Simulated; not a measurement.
**V_Mg in MgS (F-43m), charge +1**

Wanted: the geometry of V_Mg at charge +1 in MgS (F-43m), and the states that it brings. We take a cell of 54 host atoms with 1 Mg taken out.

Calculated with an electronic-structure code; plane-wave PAW DFT, r2SCAN; relaxation and single points of a defect supercell at fixed charge in a uniform background.

## 1. The starting structure

The cell holds 53 atoms: 26 Mg and 27 S. Cell: a = 12.014 Å, b = 12.014 Å, c = 12.014 Å, α = 60.0°, β = 60.0°, γ = 60.0°. It derives from MgS (space group F-43m). Nearest the centre at fractional (0.333, 0.667, 0.667): S34 at 2.45 Å, S30 at 2.45 Å, S18 at 2.45 Å, S35 at 2.45 Å, Mg29 at 4.00 Å, Mg33 at 4.00 Å, Mg13 at 4.00 Å, Mg25 at 4.00 Å. The cell carries charge +1.

As a file:

```xyz
53
Lattice="0.0000 8.4952 8.4952 8.4952 0.0000 8.4952 8.4952 8.4952 0.0000" Properties=species:S:1:pos:R:3 pbc="T T T"
Mg    0.0000    0.0000    0.0000
S     1.4159    1.4159    1.4159
Mg    2.8317    2.8317    0.0000
S     4.2476    4.2476    1.4159
Mg    5.6634    5.6634    0.0000
S     7.0793    7.0793    1.4159
Mg    2.8317    0.0000    2.8317
S     4.2476    1.4159    4.2476
Mg    5.6634    2.8317    2.8317
S     7.0793    4.2476    4.2476
Mg    8.4952    5.6634    2.8317
S     9.9110    7.0793    4.2476
Mg    5.6634    0.0000    5.6634
S     7.0793    1.4159    7.0793
Mg    8.4952    2.8317    5.6634
S     9.9110    4.2476    7.0793
Mg   11.3269    5.6634    5.6634
S    12.7427    7.0793    7.0793
Mg    0.0000    2.8317    2.8317
S     1.4159    4.2476    4.2476
Mg    2.8317    5.6634    2.8317
S     4.2476    7.0793    4.2476
Mg    5.6634    8.4952    2.8317
S     7.0793    9.9110    4.2476
Mg    2.8317    2.8317    5.6634
S     4.2476    4.2476    7.0793
Mg    5.6634    5.6634    5.6634
S     7.0793    7.0793    7.0793
Mg    8.4952    8.4952    5.6634
S     9.9110    9.9110    7.0793
Mg    5.6634    2.8317    8.4952
S     7.0793    4.2476    9.9110
Mg    8.4952    5.6634    8.4952
S     9.9110    7.0793    9.9110
S    12.7427    9.9110    9.9110
Mg    0.0000    5.6634    5.6634
S     1.4159    7.0793    7.0793
Mg    2.8317    8.4952    5.6634
S     4.2476    9.9110    7.0793
Mg    5.6634   11.3269    5.6634
S     7.0793   12.7427    7.0793
Mg    2.8317    5.6634    8.4952
S     4.2476    7.0793    9.9110
Mg    5.6634    8.4952    8.4952
S     7.0793    9.9110    9.9110
Mg    8.4952   11.3269    8.4952
S     9.9110   12.7427    9.9110
Mg    5.6634    5.6634   11.3269
S     7.0793    7.0793   12.7427
Mg    8.4952    8.4952   11.3269
S     9.9110    9.9110   12.7427
Mg   11.3269   11.3269   11.3269
S    12.7427   12.7427   12.7427
```

Known beforehand: the electronic dielectric constant, 4.14, and the static one, 6.73, computed on the host (DFPT, PBEsol, on the r2SCAN cell), and a cell off the functional's own equilibrium shifts the ionic part.

The cell's shortest repeat is 12.0 Å.

The run is spin-polarised, with the moment locked to 1 μB.

## 2. Relaxation, r2SCAN

Random displacements of about 0.05 Å break the site symmetry at the start, so that the relaxation can reach a distorted minimum if there is one. Forces are taken at one point at (¼, ¼, ¼). The cell holds 1 electron fewer than the neutral one, with a uniform background that keeps it neutral on the whole. The electron count is odd, so at least one spin is unpaired; this run locks the moment at 1 μB.

qp1_M1.relax/input.yaml

```yaml
crystal:
  lattice:
    - [0.0, 2.83172021, 2.83172021]
    - [2.83172021, 0.0, 2.83172021]
    - [2.83172021, 2.83172021, 0.0]
  atoms:
    - { symbol: Mg, position: [0.0, 0.0, 0.0] }
    - { symbol: S, position: [0.25, 0.25, 0.25] }
  supercell: [3, 3, 3]
  defects: [{ vacancy: 34 }]
total_charge: 1
basis:
  ecutwfc: 500
  xc_grid: 2
hamiltonian:
  xc: r2scan
  pseudopotentials: { kind: paw, paw: { folder: soft_1 } }
kpoints:
  mp_grid: { grid: [1, 1, 1], shift: [0.25, 0.25, 0.25] }
magnetization:
  spin_polarized: true
  initial_magnetization: 1
  spin_locking: { lock_magnetization: hard }
scf:
  occupations: { method: fixed }
  max_iter: 60
output:
  forces: true
  charged_corrections: { epsilon: 4.14, static_epsilon: 6.73 }
relax:
  f_tol: 0.02
  max_steps: 80
  random_displacement: { amplitude: 0.05, seed: 4852 }
checkpoint:
  write: "../qp1_M1.relax.run"
  compress: false
  write_wavefunctions: true
  write_every: 100000
```

The run is started by

```
dft run input.yaml --threads 4 --pin off --max-ram 15073MiB --backend cpu --events-out ev --progress --plain --runs-dir out
```

Numbers of over 12 decimals in the logs are rounded to 6 here.

What it wrote:

```text
[... repeated set-up lines and file paths are left out, and long positions are rounded to six places ...]
Warning: This run holds its total moment fixed (magnetization.spin_locking.lock_magnetization: hard) and mixes its density by anderson or broyden (scf.mixing.algorithm, typed or taken by auto). [...]
Engine: dft, aarch64-unknown-linux-gnu
Pseudopotentials: kind: paw
Pseudopotential: Mg, paw, valence charge 10, recommended cutoff 500 eV (meta_gga), soft_1/Mg.paw
Pseudopotential: S, paw, valence charge 6, recommended cutoff 500 eV (meta_gga), soft_1/S.paw
Functional definition: r2SCAN
  parameter k0 = 0.174
  parameter k1 = 0.065
  parameter a1 = 4.9479
  exchange = r2scan_x(k0 = k0, k1 = k1, a1 = a1)
  correlation = r2scan_c
Crystal: 53 atoms, lattice volume = 1226.153 Å³
Basis set: ecut = 500 eV, 30923 PW (Γ), exchange–correlation on 180×180×180 points (8 copies of the dense FFT grid, shifted against one another)
Bands: 264, of which v1, the nominal top of the filled ones, is band 211 counted from 1 (210 counted from 0)
Symmetry: 1 space group operations
k-points: 1
Non-local potential: Mg, projectors of the file, l = 0: 3, l = 1: 2, l = 2: 1
Non-local potential: S, projectors of the file, l = 0: 2, l = 1: 2, l = 2: 1
PAW form: soft (Blöchl's): semilocal exchange-correlation on the pseudo side does not see the compensation charge
PAW frozen core: Mg, regenerated for the run's functional (the file was generated under x = pbe(κ = 0.804, μ = 0.219515), c = pbe(β = 0.066725))
PAW frozen core: S, regenerated for the run's functional (the file was generated under x = pbe(κ = 0.804, μ = 0.219515), c = pbe(β = 0.066725))
PAW one-centre angular grid: Mg, 302 points (default); XC on 224 Gauss nodes
PAW one-centre angular grid: S, 302 points (default); XC on 160 Gauss nodes
Initial density: superposition of atomic densities (chi_scale 0.1, normalization cell, long waves kept (reshape's long-wave potential 0.17 eV rms))
Starting moments: Σ|m| = 1 μB on 53 of 53 sites
Initial wavefunctions: pseudopotential atomic-orbital guess
Functional: x = r2scan, c = r2scan; τ floored in thin density (d = 2e-4 eV/Å³)
SCF iter   1: F=—  HF=-74626.006970 eV  |F-HF|=—  |Δ(HF+E_count)|=         —  Δρ=2.44e-2 (↑2.17e-2 ↓2.44e-2)  dr2=2.79e1  dr2_τ=1.17e-1  dr2_m=1.28e-1  M=1.000 μB ∫|m|=1.053 μB  β_m=1.20  ethr=3.10e-3  ⟨swp⟩=5.0  Hψ=1526  notcnv=0  defer=102
preconditioner: auto → Resta (q_TF=auto, 2.283 Å⁻¹)  ε∞=3.1  [insulator: Δε(μ)=0.068 eV  Ē_g=10.616 eV  n_scr=258 (ndim 8)  ℏωp=15.5 eV  f_vac=0.001  ε∞_Penn≈3.1]
spin=Collinear: Resta preconditioning applied to the charge; magnetization (m = ρ↑ − ρ↓) channel mixes plain (no charge-response kernel on spin).
SCF iter   2: F=—  HF=-74626.127929 eV  |F-HF|=—  |Δ(HF+E_count)|=   1.21e-1  Δρ=1.74e-2 (↑1.74e-2 ↓1.67e-2)  dr2=2.02e1  dr2_τ=9.49e-2  dr2_m=1.32e-2  M=1.000 μB ∫|m|=1.463 μB  β_m=1.20  ethr=3.10e-3  ⟨swp⟩=3.0  Hψ=941  notcnv=0  defer=103  κ⁻¹=1.0e0(r=1)
SCF iter   3: F=—  HF=-74625.559677 eV  |F-HF|=—  |Δ(HF+E_count)|=   5.68e-1  Δρ=1.30e-2 (↑1.26e-2 ↓1.30e-2)  dr2=8.39e0  dr2_τ=3.65e-2  dr2_m=6.20e-2  M=1.000 μB ∫|m|=2.325 μB  β_m=1.20  ethr=3.10e-3  ⟨swp⟩=2.0  Hψ=502  notcnv=0  defer=103  κ⁻¹=7.4e-2(r=2)
SCF iter   4: F=—  HF=-74626.385967 eV  |F-HF|=—  |Δ(HF+E_count)|=   8.26e-1  Δρ=6.61e-3 (↑6.61e-3 ↓4.72e-3)  dr2=2.50e0  dr2_τ=1.39e-2  dr2_m=5.76e-2  M=1.000 μB ∫|m|=3.103 μB  β_m=1.20  ethr=1.99e-3  ⟨swp⟩=3.5  Hψ=826  notcnv=0  defer=103  κ⁻¹=1.8e-2(r=3)
SCF iter   5: F=—  HF=-74626.990455 eV  |F-HF|=—  |Δ(HF+E_count)|=   6.04e-1  Δρ=6.86e-3 (↑3.85e-3 ↓6.86e-3)  dr2=3.11e0  dr2_τ=1.40e-2  dr2_m=1.04e-1  M=1.000 μB ∫|m|=3.217 μB  β_m=1.20  ethr=5.93e-4  ⟨swp⟩=3.0  Hψ=714  notcnv=0  defer=103  κ⁻¹=1.5e-2(r=4)
SCF iter   6: F=—  HF=-74626.961494 eV  |F-HF|=—  |Δ(HF+E_count)|=   2.90e-2  Δρ=6.25e-3 (↑3.74e-3 ↓6.25e-3)  dr2=2.81e0  dr2_τ=1.09e-2  dr2_m=7.79e-2  M=1.000 μB ∫|m|=3.190 μB  β_m=1.20  ethr=5.93e-4  ⟨swp⟩=1.5  Hψ=433  notcnv=0  defer=103  κ⁻¹=8.9e-5(r=5)
SCF iter   7: F=—  HF=-74626.873740 eV  |F-HF|=—  |Δ(HF+E_count)|=   8.78e-2  Δρ=3.64e-3 (↑2.16e-3 ↓3.64e-3)  dr2=5.33e-1  dr2_τ=4.68e-3  dr2_m=5.20e-2  M=1.000 μB ∫|m|=3.091 μB  β_m=1.20  ethr=5.93e-4  ⟨swp⟩=3.0  Hψ=696  notcnv=0  defer=103  κ⁻¹=4.5e-5(r=6)
SCF iter   8: F=—  HF=-74626.990870 eV  |F-HF|=—  |Δ(HF+E_count)|=   1.17e-1  Δρ=3.24e-3 (↑1.37e-3 ↓3.24e-3)  dr2=4.47e-1  dr2_τ=2.23e-3  dr2_m=3.19e-2  M=1.000 μB ∫|m|=3.096 μB  β_m=1.20  ethr=1.27e-4  ⟨swp⟩=3.0  Hψ=708  notcnv=0  defer=103  κ⁻¹=4.5e-5(r=7)
SCF iter   9: F=—  HF=-74627.001915 eV  |F-HF|=—  |Δ(HF+E_count)|=   1.10e-2  Δρ=2.13e-3 (↑1.08e-3 ↓2.13e-3)  dr2=2.63e-1  dr2_τ=9.22e-4  dr2_m=9.72e-3  M=1.000 μB ∫|m|=3.087 μB  β_m=1.20  ethr=1.06e-4  ⟨swp⟩=3.0  Hψ=626  notcnv=0  defer=103  κ⁻¹=4.4e-5(r=8)
SCF iter  10: F=—  HF=-74626.981127 eV  |F-HF|=—  |Δ(HF+E_count)|=   2.08e-2  Δρ=1.24e-3 (↑7.41e-4 ↓1.24e-3)  dr2=1.05e-1  dr2_τ=3.83e-4  dr2_m=3.44e-3  M=1.000 μB ∫|m|=3.041 μB  β_m=1.20  ethr=6.25e-5  ⟨swp⟩=3.0  Hψ=653  notcnv=0  defer=103  κ⁻¹=8.0e-5(r=8)
SCF iter  11: F=—  HF=-74626.972631 eV  |F-HF|=—  |Δ(HF+E_count)|=   8.50e-3  Δρ=9.72e-4 (↑4.44e-4 ↓9.72e-4)  dr2=6.35e-2  dr2_τ=2.15e-4  dr2_m=1.89e-3  M=1.000 μB ∫|m|=3.008 μB  β_m=1.20  ethr=2.49e-5  ⟨swp⟩=3.0  Hψ=718  notcnv=0  defer=103  κ⁻¹=1.1e-4(r=8)
SCF iter  12: F=—  HF=-74626.963353 eV  |F-HF|=—  |Δ(HF+E_count)|=   9.28e-3  Δρ=5.61e-4 (↑3.38e-4 ↓5.61e-4)  dr2=1.71e-2  dr2_τ=9.63e-5  dr2_m=1.16e-3  M=1.000 μB ∫|m|=3.012 μB  β_m=1.20  ethr=1.51e-5  ⟨swp⟩=3.0  Hψ=651  notcnv=0  defer=103  κ⁻¹=2.2e-4(r=8)
SCF iter  13: F=—  HF=-74626.962663 eV  |F-HF|=—  |Δ(HF+E_count)|=   6.90e-4  Δρ=2.44e-4 (↑1.69e-4 ↓2.44e-4)  dr2=2.97e-3  dr2_τ=1.79e-5  dr2_m=2.29e-4  M=1.000 μB ∫|m|=3.029 μB  β_m=1.20  ethr=4.07e-6  ⟨swp⟩=3.0  Hψ=759  notcnv=0  defer=103  κ⁻¹=1.6e-4(r=8)
SCF iter  14: F=—  HF=-74626.963843 eV  |F-HF|=—  |Δ(HF+E_count)|=   1.18e-3  Δρ=2.50e-4 (↑8.36e-5 ↓2.50e-4)  dr2=2.81e-3  dr2_τ=1.36e-5  dr2_m=1.85e-4  M=1.000 μB ∫|m|=3.017 μB  β_m=1.20  ethr=7.06e-7  ⟨swp⟩=3.0  Hψ=765  notcnv=0  defer=103  κ⁻¹=8.1e-5(r=8)
SCF iter  15: F=—  HF=-74626.963872 eV  |F-HF|=—  |Δ(HF+E_count)|=   2.87e-5  Δρ=1.62e-4 (↑7.07e-5 ↓1.62e-4)  dr2=1.21e-3  dr2_τ=5.82e-6  dr2_m=6.48e-5  M=1.000 μB ∫|m|=3.020 μB  β_m=1.20  ethr=6.68e-7  ⟨swp⟩=2.0  Hψ=625  notcnv=0  defer=103  κ⁻¹=3.5e-4(r=8)
SCF iter  16: F=—  HF=-74626.963802 eV  |F-HF|=—  |Δ(HF+E_count)|=   7.02e-5  Δρ=1.03e-4 (↑6.02e-5 ↓1.03e-4)  dr2=4.07e-4  dr2_τ=1.24e-6  dr2_m=1.29e-5  M=1.000 μB ∫|m|=3.024 μB  β_m=1.20  ethr=2.88e-7  ⟨swp⟩=2.5  Hψ=647  notcnv=0  defer=103  κ⁻¹=1.5e-4(r=8)
[...]
SCF iter   7: F=—  HF=-74627.790955 eV  |F-HF|=—  |Δ(HF+E_count)|=   5.60e-4  Δρ=2.41e-5 (↑1.43e-5 ↓2.41e-5)  dr2=3.07e-5  dr2_τ=1.16e-7  dr2_m=9.89e-7  M=1.000 μB ∫|m|=3.128 μB  β_m=1.20  ethr=8.22e-9  ⟨swp⟩=2.0  Hψ=719  notcnv=0  defer=96  κ⁻¹=7.7e-4(r=6)
SCF iter   8: F=—  HF=-74627.790955 eV  |F-HF|=—  |Δ(HF+E_count)|=   3.43e-8  Δρ=2.33e-5 (↑1.42e-5 ↓2.33e-5)  dr2=2.90e-5  dr2_τ=1.07e-7  dr2_m=8.85e-7  M=1.000 μB ∫|m|=3.128 μB  β_m=1.20  ethr=7.30e-9  ⟨swp⟩=1.0  Hψ=432  notcnv=0  defer=96  κ⁻¹=7.2e-6(r=7)
SCF iter   9: F=—  HF=-74627.790958 eV  |F-HF|=—  |Δ(HF+E_count)|=   2.55e-6  Δρ=2.12e-5 (↑5.80e-6 ↓2.12e-5)  dr2=1.77e-5  dr2_τ=1.34e-7  dr2_m=1.29e-6  M=1.000 μB ∫|m|=3.128 μB  β_m=1.20  ethr=6.88e-9  ⟨swp⟩=2.0  Hψ=621  notcnv=0  defer=96  κ⁻¹=6.5e-7(r=8)
SCF iter  10: F=—  HF=-74627.790957 eV  |F-HF|=—  |Δ(HF+E_count)|=   9.97e-9  Δρ=7.39e-6 (↑4.28e-6 ↓7.39e-6)  dr2=2.21e-6  dr2_τ=1.47e-8  dr2_m=9.60e-8  M=1.000 μB ∫|m|=3.128 μB  β_m=1.20  ethr=4.21e-9  ⟨swp⟩=2.0  Hψ=620  notcnv=0  defer=96  κ⁻¹=5.5e-7(r=8)
SCF iter  11: F=—  HF=-74627.790958 eV  |F-HF|=—  |Δ(HF+E_count)|=   1.47e-7  Δρ=2.39e-6 (↑2.39e-6 ↓2.29e-6)  dr2=2.37e-7  dr2_τ=2.71e-9  dr2_m=6.27e-9  M=1.000 μB ∫|m|=3.128 μB  β_m=1.20  ethr=5.26e-10  ⟨swp⟩=2.0  Hψ=621  notcnv=0  defer=96  κ⁻¹=1.2e-6(r=8)
SCF iter  12: F=-74627.790958 eV  HF=-74627.790958 eV  |F-HF|=1.75e-8  |Δ(HF+E_count)|=   1.39e-7  Δρ=1.07e-6 (↑1.00e-6 ↓1.07e-6)  dr2=5.86e-8  dr2_τ=5.21e-10  dr2_m=1.57e-9  M=1.000 μB ∫|m|=3.128 μB  ethr=2.38e-11  ⟨swp⟩=4.5  Hψ=1584  notcnv=0
SCF 7 converged in 12 iterations: F = -74627.790958 eV  dr2 = 5.86e-8
relax step   7: F+E_penalty+E_count = -74627.79095779 eV  Δ(F+E_penalty+E_count) = -1.349e-4 eV  max|allowed force component| = 6.087e-3 eV/Å  Δτ_max = 0.0293 Å  (12 SCF iters, accepted)
NSCF: frozen V_eff on 1 k-points
the band table was solved once a step of the walk had ended and its energy, with any forces and stress, was formed, with the checks that follow a solve (2608 applications of the Hamiltonian). They found nothing against the state; [...]
iter 1 solved again at ethr=1.39e-11 eV; its pass at ethr=3.10e-3 eV (dr2=5.86e-8 eV) is discarded
SCF iter   1: F=—  HF=-74627.790958 eV  |F-HF|=—  |Δ(HF+E_count)|=         —  Δρ=1.07e-6 (↑1.00e-6 ↓1.07e-6)  dr2=5.86e-8  dr2_τ=5.22e-10  dr2_m=1.57e-9  M=1.000 μB ∫|m|=3.128 μB  β_m=1.20  ethr=1.39e-11  ⟨swp⟩=1.0  Hψ=1468  notcnv=0
SCF iter   2: F=-74627.790958 eV  HF=-74627.790958 eV  |F-HF|=7.95e-9  |Δ(HF+E_count)|=   1.61e-8  Δρ=7.91e-7 (↑7.04e-7 ↓7.91e-7)  dr2=3.75e-8  dr2_τ=1.80e-10  dr2_m=2.61e-10  M=1.000 μB ∫|m|=3.128 μB  ethr=1.39e-11  ⟨swp⟩=3.0  Hψ=1170  notcnv=0
SCF 8 converged in 2 iterations: F = -74627.790958 eV  dr2 = 3.75e-8
NSCF: frozen V_eff on 1 k-points
the band table was solved once a step of the walk had ended and its energy, with any forces and stress, was formed, with the checks that follow a solve (1794 applications of the Hamiltonian). They found nothing against the state; [...]
SCF converged after 2 iterations
Stability not checked: this state was not tested for a lower state beside it, because the mixer in use, unlike msr1, does not test its closes by its own steps (another_mixer; see scf.mixing.algorithm and scf.lower_state_search)
Magnetization: 1.0000 μB (211.0000 up, 210.0000 down)
Absolute magnetization: 3.1221 μB (∫|ρ↑−ρ↓|, with the PAW one-centre terms)
Spin contamination: 1.0146 ħ² per cell (⟨S²⟩ above its minimum at these occupations)
Per-site moments (μB) at R_I (Å): [(-3.746468167116203e-6, 1.006954), (-0.000448708, 1.004963), (5.4308763466568405e-6, 1.007831), [... 50 left out ...]
Free energy (F): -74627.790958 eV
Harris-Foulkes:  -74627.790958 eV  (|F-HF|=7.95e-9)
Internal energy: -74627.790958 eV  (E = F + TS)
E sigma→0 (E₀):  -74627.790958 eV
Fermi energy:    2.733871 (↑ 2.591573, ↓ 2.733871) eV
--- Per-component energies (eV) ---
  E_band       = -10166.956033
  E_kinetic    = 4691.236786
  E_local      = -52867.460138  (includes V_loc(G=0)·N_el)
  E_nonlocal   = 5994.642986
  E_hartree    = 18506.270504
  E_xc         = -2935.151563
  E_vxc        = -3364.153670  (∫ρ·V_xc dr)
  E_paw        = -24587.342340  (= ΣΔE_a)
  E_vpaw       = -1809.393794  (= ΣTr[D̂ρ^β])
  E_aug_tail   = -0.000519  (compensation charges beyond the density's cutoff)
  E_vtau       = 175.630294  (kinetic-family band-sum trace: ∫τ·v_τ [+ j·A + Jᵃ·Aᵃ] dr)
  E_ewald      = -23426.341563
  E_core_change = -3.645111  (= ΣΔE_core)
  E_smearing   = -0.000000  (= −TS)
  E_closure    = -0.000000  (closes the sum)
  E_deformation_potential = 10.246904  (in the stress; not in F)
  Σ components = -74627.790958   (vs F -74627.790958, Δ=0.00e0)
--- Forces (eV/Å), atoms counted from 1 ---
  atom   1  Mg     0.00008404     0.00069850     0.00174278
  atom   2  S      0.00154730     0.00155121     0.00104954
  [... 10 atoms left out ...]
  atom  13  Mg    -0.00135270     0.00480996    -0.00119393
  [... 4 atoms left out ...]
  atom  18  S      0.00295013    -0.00125584    -0.00138215
  [... 4 atoms left out ...]
  atom  23  Mg    -0.00038050     0.00325536    -0.00273295
  [... 1 atom left out ...]
  atom  25  Mg     0.00060730     0.00454955    -0.00105624
  [... 4 atoms left out ...]
  atom  30  S     -0.00215072    -0.00084149     0.00366170
  atom  31  Mg    -0.00278951    -0.00261180     0.00183989
  [... 2 atoms left out ...]
  atom  34  S      0.00054524     0.00347092    -0.00096851
  atom  35  S     -0.00450363    -0.00121949    -0.00338833
  [... 10 atoms left out ...]
  atom  46  Mg    -0.00179535    -0.00038354     0.00053206
  [... 5 atoms left out ...]
  atom  52  Mg     0.00412270    -0.00347112    -0.00112334
  [... 1 atom left out ...]
  max |Σ_I F_I| component: 6.93e-3 eV/Å
--- Charged-cell corrections in eV (Makov–Payne, q = +1.000 e, ε = 6.730) ---
  F (periodic)     = -74627.790958  (uncorrected; the corrections below are reported, never added to it)
  E_corr1          = +0.288690  (monopole, q²α_M/2εL)
  F Makov-Payne    = -74627.502268  (F + E_corr1; no measured alignment; for a localised charge, not one spread in a band: unchecked)
  no potential alignment in this run, which stands beside a crystal: run the host's input off dft write-host-input, and read the two finished runs by dft place-levels (neither reads a slab, a wire or a sheet, whose cell leaves a vacuum)
--- Band table (eV) ---
  k-point 0 ↑: bands = ["-73.9499", "-73.9452", "-73.9447", "-73.9203", [... 256 left out ...] "10.8166", "10.8388", "10.9973", "11.0072"]
  k-point 0 ↓: bands = ["-73.9483", "-73.9439", "-73.9433", "-73.9219", [... 256 left out ...] "10.8419", "10.8582", "10.9956", "11.0136"]
--- Relaxed structure (7 steps of the walk, 6 accepted, 0 SCFs on fresh bases) ---
  F+E_penalty+E_count = -74627.79095779 eV   max|allowed force component| = 6.087e-3 eV/Å
  atoms:
    - { symbol: Mg, position: [-3.48259107480513e-5, 9.604928070734448e-5, -0.000297] }
    - { symbol: S, position: [0.084029, 0.082648, 0.082263] }
    [... 10 atoms left out ...]
    - { symbol: Mg, position: [-0.003202, 0.660869, 0.012252] }
    [... 4 atoms left out ...]
    - { symbol: S, position: [0.042777, 0.763079, 0.762636] }
    [... 4 atoms left out ...]
    - { symbol: Mg, position: [0.330695, 0.010877, 0.660875] }
    [... 1 atom left out ...]
    - { symbol: Mg, position: [0.331806, 0.335127, 0.001922] }
    [... 4 atoms left out ...]
    - { symbol: S, position: [0.420888, 0.405882, 0.752374] }
    - { symbol: Mg, position: [0.330602, 0.661370, 0.010558] }
    [... 2 atoms left out ...]
    - { symbol: S, position: [0.421130, 0.753167, 0.404501] }
    - { symbol: S, position: [0.428614, 0.761274, 0.760931] }
    [... 10 atoms left out ...]
    - { symbol: Mg, position: [0.669596, 0.334790, 0.662555] }
    [... 5 atoms left out ...]
    - { symbol: Mg, position: [0.677313, 0.661239, 0.661220] }
    [... 1 atom left out ...]
```

Elapsed: 8 min, on 4 threads of Arm Neoverse V2, shared host; peak memory 4.8 GiB; 32 min of CPU time.

Relaxation path:

| step | energy less that of the first step (eV) | largest force component (eV/Å) |
| --- | --- | --- |
| 1 | 0.0000 | 0.7839 |
| 2 | -0.7209 | 0.2697 |
| 3 | -0.8178 | 0.0845 |
| 4 | -0.8250 | 0.0207 |
| 5 | -0.8221 | 0.0589 |
| 6 | -0.8270 | 0.0077 |
| 7 | -0.8272 | 0.0061 |

Relaxation step 5 was tried and not accepted.

The atoms that moved most (Å, from the sites as typed, ahead of the random displacement, the mean shift of all atoms taken out):

| atom | dx | dy | dz | length |
| --- | --- | --- | --- | --- |
| S18 | 0.225 | -0.234 | -0.234 | 0.400 |
| S35 | 0.195 | 0.197 | 0.197 | 0.340 |
| Mg17 | -0.093 | -0.067 | -0.069 | 0.134 |
| Mg5 | 0.059 | -0.076 | 0.083 | 0.127 |
| Mg13 | 0.061 | 0.080 | -0.077 | 0.126 |
| S34 | -0.070 | -0.063 | 0.065 | 0.114 |
| Mg31 | 0.051 | 0.069 | -0.069 | 0.110 |
| Mg23 | 0.049 | -0.069 | 0.070 | 0.110 |

The largest force component ends at 0.0061 eV/Å, within the tolerance of 0.02 eV/Å. The energy fell by 0.83 eV, counted from the randomly displaced start.

Neighbours of the ideal centre at the end:

| atom | distance (Å) |
| --- | --- |
| S30 | 2.558 |
| S34 | 2.572 |
| S35 | 2.787 |
| S18 | 2.850 |
| Mg25 | 4.006 |
| Mg46 | 4.014 |
| Mg50 | 4.016 |
| Mg29 | 4.016 |
| Mg21 | 4.018 |
| Mg33 | 4.019 |
| Mg52 | 4.068 |

(Continued in part 2 of 2.)

[Logs are printed without paths, hosts, clocks, repeated set-up lines and the standing remarks that a program may print on its own settings, such as how far it seeks lower states.]

[Hosts, paths, dates, database ids (printed as entryN), source tags and the programs' standing remarks are cut or masked in the printed files.]

[A defect's name tells the site on which it was built; relaxed atoms can leave that site.]

[For some hosts the program warned that the k-mesh of the response run may be too coarse for force constants and the static dielectric constant; such warnings are not shown here.]
